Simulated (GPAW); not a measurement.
# Se K edge and coordination

What changes at the Se K edge between sites of different coordination?

Each spectrum comes from a core-hole supercell calculation (GPAW, LDA, excited-electron core hole (neutral cell), supercells with 6.0 to 7.0 Å between holes, Gaussian full width 2.33 eV up to 4 eV, rising linearly to 3.5 eV at 25 eV). Logs are left out.

### Step 1. The absorbers

| crystal | absorber's surroundings | first and strongest maxima up to 30 eV above its own zero, eV (height) |
| --- | --- | --- |
| TiSe2 (P-3m1) | 3 Ti at 2.55 Å (pyramidal, site symmetry 3m) | 2.4 eV (1.26) and 9.6 eV (1.52) |
| TiSe (Pnma) | 1 Ti at 2.52 Å, 2 Ti at 2.56 Å, 2 Ti at 2.70 Å and 1 Ti at 2.78 Å (distorted trigonal prismatic, site symmetry m) | 2.4 eV (1.44), 9.2 eV (1.44), 21.6 eV (1.00) and 27.6 eV (1.11) |

### Step 2. The spectra

Energy from each crystal's own zero; each curve has a mean of 1 over its first 20 eV:

| E (eV) | TiSe2 | TiSe |
| --- | --- | --- |
| -2.00 | 0.02 | 0.01 |
| -1.25 | 0.09 | 0.05 |
| -0.50 | 0.30 | 0.19 |
| 0.25 | 0.63 | 0.48 |
| 1.00 | 0.95 | 0.90 |
| 1.75 | 1.18 | 1.31 |
| 2.50 | 1.25 | 1.43 |
| 3.25 | 1.01 | 1.22 |
| 4.00 | 0.58 | 0.95 |
| 4.75 | 0.35 | 0.89 |
| 5.50 | 0.43 | 1.01 |
| 6.25 | 0.68 | 1.14 |
| 7.00 | 0.98 | 1.22 |
| 7.75 | 1.24 | 1.29 |
| 8.50 | 1.42 | 1.39 |
| 9.25 | 1.51 | 1.44 |
| 10.00 | 1.51 | 1.37 |
| 10.75 | 1.45 | 1.19 |
| 11.50 | 1.33 | 1.00 |
| 12.25 | 1.19 | 0.86 |
| 13.00 | 1.08 | 0.77 |
| 13.75 | 1.01 | 0.73 |
| 14.50 | 0.97 | 0.74 |
| 15.25 | 0.93 | 0.77 |
| 16.00 | 0.88 | 0.80 |
| 16.75 | 0.84 | 0.79 |
| 17.50 | 0.82 | 0.76 |
| 18.25 | 0.83 | 0.74 |
| 19.00 | 0.86 | 0.76 |
| 19.75 | 0.91 | 0.83 |
| 20.50 | 0.94 | 0.92 |
| 21.25 | 0.94 | 0.99 |
| 22.00 | 0.94 | 0.99 |
| 22.75 | 0.93 | 0.94 |
| 23.50 | 0.94 | 0.88 |
| 24.25 | 0.95 | 0.85 |
| 25.00 | 0.96 | 0.88 |
| 25.75 | 0.98 | 0.95 |
| 26.50 | 1.00 | 1.04 |
| 27.25 | 1.01 | 1.10 |
| 28.00 | 1.03 | 1.10 |
| 28.75 | 1.04 | 1.06 |
| 29.50 | 1.05 | 1.01 |
| 30.25 | 1.08 | 0.97 |
| 31.00 | 1.11 | 0.95 |
| 31.75 | 1.14 | 0.97 |

### Step 3. Reading

After the best relative shift (up to 4 eV allowed) the shapes differ by 21 % r.m.s. (of the curve's own r.m.s. level). Between 0 and 30 eV on the axis shown, they part most near 5.2 eV, where TiSe (Pnma) is higher by 0.6. A K edge sees empty p states; the first features are Se p mixed into the empty d states of the Ti neighbours, and the broad ones above probably into the cations' higher empty bands.

The script folds with a Gaussian, whereas the core hole's own line is a Lorentzian, so the onset is too steep and the first peak too high. Lifetime broadening is put in by hand, and intensities beyond about 20 eV depend on it. Meshes are coarse enough for small ripples in TiSe (Pnma). Some cells keep the holes under 6.5 Å apart, so shapes are probably not fully converged. The structures are entries of the Crystallography Open Database, used as given.

Wall times in the study that this comes from, which may hold more runs than are used here (GPAW, LDA, cutoff 430 eV), on shared hosts:

| run | formula | atoms | k-mesh | spectrum's k-mesh | empty bands | core hole | hardware | runs | wall time |
| --- | --- | --- | --- | --- | --- | --- | --- | --- | --- |
| SCF | TiSe | 8 | 4×7×4 | – | – | – | 4 MPI ranks of Arm Neoverse V2 | 1 | 44 s |
| SCF | TiSe | 16 | 3×3×3 | – | – | – | 4 MPI ranks of Arm Neoverse V2 | 2 | 97 to 99 s each |
| core-level spectrum | TiSe | 16 | 3×3×3 | 3×3×3 | 210 | XCH | 4 MPI ranks of Arm Neoverse V2 | 1 | 5.3 min |
| SCF | TiSe2 | 3 | 8×8×4 | – | – | – | 4 MPI ranks of AMD EPYC 9R14 (Zen 4) | 1 | 6.9 s |
| SCF | TiSe2 | 9 | 4×5×5 | – | – | – | 4 MPI ranks of AMD EPYC 9R14 (Zen 4) | 1 | 41 s |
| core-level spectrum | TiSe2 | 9 | 4×5×5 | 5×5×5 | 134 | XCH | 4 MPI ranks of AMD EPYC 9R14 (Zen 4) | 1 | 2.2 min |

[Hosts, paths, dates, database ids (printed as entryN), source tags and the programs' standing remarks are cut or masked in the printed files.]
